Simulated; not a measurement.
# V_B-H3 (0) in a 250-atom cell of BP (F-43m), part 2 of 2

Wanted: the geometry of V_B-H3 at charge 0 in BP (F-43m), and the states that it brings. We take a cell of 250 host atoms with 1 B taken out and 3 H put in.

Plane-wave PAW DFT, LDA; relaxation and single points of a defect supercell.

So far. Step 2 (Relaxation, LDA): Neighbours of the added atoms: H250: P86 1.43, H252 1.50, H251 1.50 Å; H251: P126 1.43, H252 1.50, H250 1.50 Å; H252: P134 1.43, H251 1.50, H250 1.50 Å.

## 3. Levels and charges at this geometry

Level of this step: plane-wave PAW DFT, LDA; single point of a neutral defect supercell on the structure relaxed with LDA.

Defect states can disperse in a cell of this size, so the energy is taken again at a 2×2×2 shifted mesh, on the relaxed structure. This run also reports how far each state near the gap is spread.

The sampling is now a 2×2×2 shifted mesh.

File q0.point/input.yaml:

```yaml
crystal:
  checkpoint: "../q0.relax_smeared.run"
  host: checkpoint
basis:
  ecutwfc: 420
  xc_grid: 2
hamiltonian:
  xc: lda
kpoints:
  mp_grid: { grid: [2, 2, 2], shift: [0.5, 0.5, 0.5] }
scf:
  occupations: { method: fermi_dirac, width: 0.01 }
  max_iter: 60
output:
  forces: true
  eigenvalues: true
  charged_corrections:
    epsilon: 9.3
    static_epsilon: 9.45
    defect_position: [0.4, 0.6, 0.4]
  eigenstates: { localisation: true }
  populations: true
  band_densities: [{ bands: [v1, v1] }, { bands: [c1, c1] }]
  write_density: true
  write_potential: true
  volumetric_format: npy
checkpoint:
  write: "../q0.point.run"
  compress: false
  write_wavefunctions: false
  write_every: 100000
```

Command:

```bash
dft run input.yaml --threads 4 --pin off --max-ram 18841MiB --backend cpu --events-out ev --progress --plain --runs-dir out
```

Numbers of over 12 decimals in the logs are rounded to 6 here.

What it wrote:

```text
[...]
crystal.checkpoint: the structure is that of <dir>, a `relax` run, at its step 7: its result, under lda at a charge of 0 e; 252 atoms read, 0 with a starting moment; no density is read with it (checkpoint.read); crystal.structure_sha256 for this input is
[...]
Crystal: 252 atoms, lattice volume = 2829.310 Å³
Basis set: ecut = 420 eV, 55345 PW (Γ), exchange–correlation on 216×216×216 points (8 copies of the dense FFT grid, shifted against one another)
Bands: 752, of which v1, the nominal top of the filled ones, is band 500 counted from 1 (499 counted from 0)
Symmetry: 1 space group operations
[...]
k-points: 4 of 8 (time reversal used)
[...]
SCF iter   1: F=—  HF=-109474.173782 eV  |F-HF|=—  |Δ(HF+E_count)|=         —  Δρ=5.19e-3  dr2=6.13e-1  ethr=1.77e-3  ⟨swp⟩=7.8  Hψ=14936  notcnv=0  defer=807
[...]
SCF iter   7: F=-109474.008127 eV  HF=-109474.008127 eV  |F-HF|=1.70e-8  |Δ(HF+E_count)|=   1.63e-8  Δρ=7.35e-7  dr2=2.48e-8  ethr=1.00e-11  ⟨swp⟩=23.8  Hψ=30926  notcnv=0
SCF 1 converged in 7 iterations: F = -109474.008127 eV  dr2 = 2.48e-8
[...]
SCF converged after 7 iterations
Free energy (F): -109474.008127 eV
[...]
Internal energy: -109474.008127 eV  (E = F + TS)
E sigma→0 (E₀):  -109474.008127 eV
Fermi energy:    10.075462 eV
[...]
--- Forces (eV/Å), atoms counted from 1 ---
  atom   1  B     -0.00073265    -0.00121138    -0.00073358
  atom   2  P      0.00149868    -0.00002457     0.00145770
  [... 83 atoms left out ...]
  atom  86  P     -0.08572460    -0.02141296    -0.02087572
  [... 39 atoms left out ...]
  atom 126  P     -0.02107354    -0.08521227    -0.02050568
  [... 7 atoms left out ...]
  atom 134  P     -0.02119264    -0.02089430    -0.08431272
  atom 135  P      0.02083927     0.02087759     0.02209687
  atom 136  B     -0.00828452    -0.00789167    -0.00811975
  [... 7 atoms left out ...]
  atom 144  B     -0.00800506    -0.00775615    -0.00807032
  [... 39 atoms left out ...]
  atom 184  B     -0.00789242    -0.00840511    -0.00834951
  [... 65 atoms left out ...]
  atom 250  H     -0.05392086     0.02790236     0.02796733
  atom 251  H      0.02811638    -0.05393114     0.02828851
  atom 252  H      0.02908591     0.02884974    -0.05366174
  max |Σ_I F_I| component: 7.09e-6 eV/Å
--- Band table (eV) ---
[...]
[... further k-points left out ...]
--- Löwdin populations: 252 sites ---
  site symbol       q [e]
     0      B      3.7082
     1      P      4.2291
  [... 83 atoms left out ...]
    85      P      4.3275
  [... 39 atoms left out ...]
   125      P      4.3274
  [... 7 atoms left out ...]
   133      P      4.3269
   134      P      4.5532
   135      B      3.7050
  [... 7 atoms left out ...]
   143      B      3.7050
  [... 39 atoms left out ...]
   183      B      3.7050
  [... 65 atoms left out ...]
   249      H      0.9998
   250      H      0.9998
   251      H      0.9998
  spilling = 0.007880 (of n_electrons = 1000.000000)
--- Band densities, each state counted as filled ---
  window                                       electrons  max residual (eV)  cut levels
  bands: [v1, v1]                               2.000000             3.2e-9           1
  bands: [c1, c1]                               2.000000             5.3e-5           0
```

Wall time 25 min (4 threads of Arm Neoverse V2, shared host); peak memory 15 GiB; 1.6 h of CPU time.

The column dr2 measures how far the density is from self-consistency, as an energy; F and HF (Harris–Foulkes) agree once it is small.

Under LDA at a 2×2×2 shifted mesh the largest force component on this structure is 0.09 eV/Å.

States next to the filling edge at the first k-point, on the run's own zero (eigenstates.tsv). The participation number counts the atoms that a state is spread over, of 252; bands count from 0.

```tsv
spin	band	energy (eV)	occupation	participation	largest share on	share
both	494	8.890	2.00	246.2	B190	0.01
both	495	8.890	2.00	246.2	B206	0.01
both	496	8.974	2.00	179.9	P135	0.03
both	497	9.326	2.00	32.8	P135	0.13
both	498	9.383	2.00	245.7	B136	0.01
both	499	9.383	2.00	245.7	B184	0.01
both	500	10.722	0.00	238.8	P135	0.01
both	501	10.767	0.00	243.7	P12	0.01
both	502	10.767	0.00	243.7	P12	0.01
both	503	10.816	0.00	239.8	P66	0.01
both	504	10.816	0.00	239.8	P201	0.01
```

Under LDA at the first k-point of a 2×2×2 shifted mesh, the highest filled state is spread over 246 of 252 atoms, and the lowest empty one, 1.34 eV above it, is spread over 239 of 252 atoms.

Valence electrons by atom (Löwdin), nearest atoms first, with the excess over far atoms of the same element, which can also hold differences between inequivalent host sites (the log counts sites from 0):

```tsv
atom	distance from the centre (Å)	electrons	excess
H252	0.88	1.000	-
H250	0.88	1.000	-
H251	0.88	1.000	-
P135	2.00	4.553	0.325
P134	2.14	4.327	0.099
P86	2.14	4.328	0.099
P126	2.14	4.327	0.099
B144	3.19	3.705	-0.003
```

Smooth density of the highest filled band in the ac plane at fractional y = 0.600, through the centre, with atoms of B within 0.45 Å of it.

Ten steps, logarithmic in the rise over the least value, from '0' (0.00 × 1e-2 Å⁻³) to '9' (7.99 × 1e-2 Å⁻³), each cell a mean:
```
11100001222100013443221001221100000121000001
01100000012100001233210000122100000122100000
00000000000100012232221000111110000011110000
11101111122101113454421111222211111111111111
12100112122100123443321011122210111111111111
12100000121100002454310001221000000111000000
11100000011110012233432000011110000011100000
11122210121122114565422101232111100111111001
22113332243213333677652111344421221232212211
12100133233211245555432012233321122122111122
11100000111100012455431001221100000111000001
11110012212332024554454310122122100111110000
33123213442355425799854541356423321233222222
45323444465235542589985355477752454345422333
34421245545312343236776336556653145344321234
21110012331100123443223202442221002221110011
01100000001000001345542000123210000011000000
11100111122210012223444201221111101111011101
22210122233320123465431112343211121222101221
12110002222210024544442102332110012121000012
11100000112100012454211000243200000111000000
00100000001100001133321000023321000011100000
11000111121100112333211111111111111111001111
11100111122100112354421111122211111111000111
```
Columns run along a (15.9 Å), rows up along c (15.9 Å). Atoms in or near the plane, at fractional coordinates: B at (0.00, 0.00), B at (0.00, 0.20), B at (0.00, 0.40), B at (0.00, 0.60), B at (0.00, 0.80), B at (0.20, 0.00), B at (0.20, 0.20), B at (0.20, 0.40), B at (0.20, 0.60), B at (0.20, 0.80), B at (0.40, 0.00), B at (0.40, 0.20), B at (0.40, 0.60), B at (0.40, 0.80) and more.

Smooth density of the lowest empty band in the ac plane at fractional y = 0.600, through the centre, with atoms of B within 0.45 Å of it.

Ten steps, logarithmic in the rise over the least value, from '0' (0.10 × 1e-3 Å⁻³) to '9' (3.54 × 1e-3 Å⁻³), each cell a mean:
```
87631257777665567777632467877642367765335678
76543344556666666665554344566653224565444556
34665433334666544335665432026764321135544443
45565455554565555444555566544666565544555555
77653367666413578777532577655334677665214677
88763246776410357998742357776533467876312467
56652112456642222456643233456654334566533323
55664322357986444556776543236876443246765555
76655566555776567777776676665666666544556677
76520357766422367655312467766412577665203678
87632345678753356765445556777532357776433467
57764344446753224677556654357753223345544433
45787444435764676468875543247875565445665555
77666566555654689986687655567765788764455667
78751367766654358999636677677641589865235677
67764235676555444689851455666532257875445666
44665422357765554445543343246753101355556665
54676544336887556656676666347986433335666666
65555467665466667665445678655676566654344677
76533457776422467765444457765422467765434577
66532345565533334666434444566420135665433445
36775323345665442246764321035542333345554321
56787555545676667766787655456665677655665555
66655567655544567787546777677654688765245777
```
Columns run along a (15.9 Å), rows up along c (15.9 Å). Atoms in or near the plane, at fractional coordinates: B at (0.00, 0.00), B at (0.00, 0.20), B at (0.00, 0.40), B at (0.00, 0.60), B at (0.00, 0.80), B at (0.20, 0.00), B at (0.20, 0.20), B at (0.20, 0.40), B at (0.20, 0.60), B at (0.20, 0.80), B at (0.40, 0.00), B at (0.40, 0.20), B at (0.40, 0.60), B at (0.40, 0.80) and more.

Electrostatic potential energy in the ac plane at fractional y = 0.600, through the centre, with atoms of B within 0.45 Å of it. With pseudopotentials it is smooth inside the atoms' cores, unlike the true potential.

Values in eV, 13 rows by 16 columns, each cell a mean:
```
-11   9   9 -13   7  11 -11   3  11  -6  -3  11   0  -8  11   5
 -3  -8   7   1 -12   7   4 -13   6   5 -11   2   6  -7  -3   7
-21   4  -4 -29   3   3 -33   0   5 -30  -6   6 -22 -14   5 -14
 -1   6  11   1   4  12   4   1  11   7  -1  10   9  -2   9  10
 -7  -8  -4  -9 -11   2 -10 -11   2 -10 -10  -1  -9  -8  -5  -6
-17   9   4 -19   8   9 -20   3  10 -16  -4  10  -8 -12  10  -1
 -2  -3  10   1  -1  10   8  -8   8   8  -9   5   9  -6   1  10
-17   0  -7 -24   4   9   9   3   4 -27  -6   2 -21 -11   1 -14
 -5   9  11  -4   7  12  10   7  12   2  -1  11   6  -3  10   9
 -4 -10   3  -2 -13   4   0  -6   5   1 -11   0   0  -7  -5   1
-22   7   0 -28   6   5 -30   1   7 -24  -8   8 -16 -14   8  -8
  0   2  11   3  -1  11   6  -3  10   8  -4   8  10  -3   6  11
-12  -6  -5 -16  -7   0 -20  -7   2 -20  -7  -1 -15  -9  -3 -11
```
Columns run along a (15.9 Å; values clipped at the 3rd and 97th percentile), rows up along c (15.9 Å). Atoms in or near the plane, at fractional coordinates: B at (0.00, 0.00), B at (0.00, 0.20), B at (0.00, 0.40), B at (0.00, 0.60), B at (0.00, 0.80), B at (0.20, 0.00), B at (0.20, 0.20), B at (0.20, 0.40), B at (0.20, 0.60), B at (0.20, 0.80), B at (0.40, 0.00), B at (0.40, 0.20), B at (0.40, 0.60), B at (0.40, 0.80) and more.

## 4. What came out

```
charge                                                                 : 0
total moment                                                           : none, the run has no spin polarisation
energy gained in the first finished relaxation of this state as set up : 10.18 eV, from the start as set up
largest displacement from the places given at the start                : 0.50 Å
atoms nearest to the centre                                            : H 0.88, H 0.88, H 0.88, P 2.00, P 2.14, P 2.14, P 2.14 Å
highest filled state at the first k-point                              : spread over 246 of 252 atoms
lowest empty state at the first k-point                                : 1.34 eV above it, spread over 239 of 252 atoms
```

In words: At charge 0 the cell relaxes by 10.18 eV from its start (a figure that depends in part on that start) in its first finished relaxation; after the last one (LDA) atoms stand up to 0.50 Å from the places given at the start; at the first k-point the highest filled state is spread over 246 of 252 atoms and the lowest empty one lies 1.34 eV above it. place-levels (LDA) holds charge 0 at 0 μB (lowest) and 2 μB (1.33 eV over the lowest). The energy fell by 10.179 eV from the randomly displaced start; against the sites as typed, H250 ends farthest off, by 0.50 Å, once the mean shift is taken out. Keep in mind: LDA makes the gap too small and tends to spread out bound carriers.

[Logs are printed without paths, hosts, clocks, repeated set-up lines and the standing remarks that a program may print on its own settings, such as how far it seeks lower states.]

[Hosts, paths, dates, database ids (printed as entryN), source tags and the programs' standing remarks are cut or masked in the printed files.]

[A defect's name tells the site on which it was built; relaxed atoms can leave that site.]

[For some hosts the program warned that the k-mesh of the response run may be too coarse for force constants and the static dielectric constant; such warnings are not shown here.]
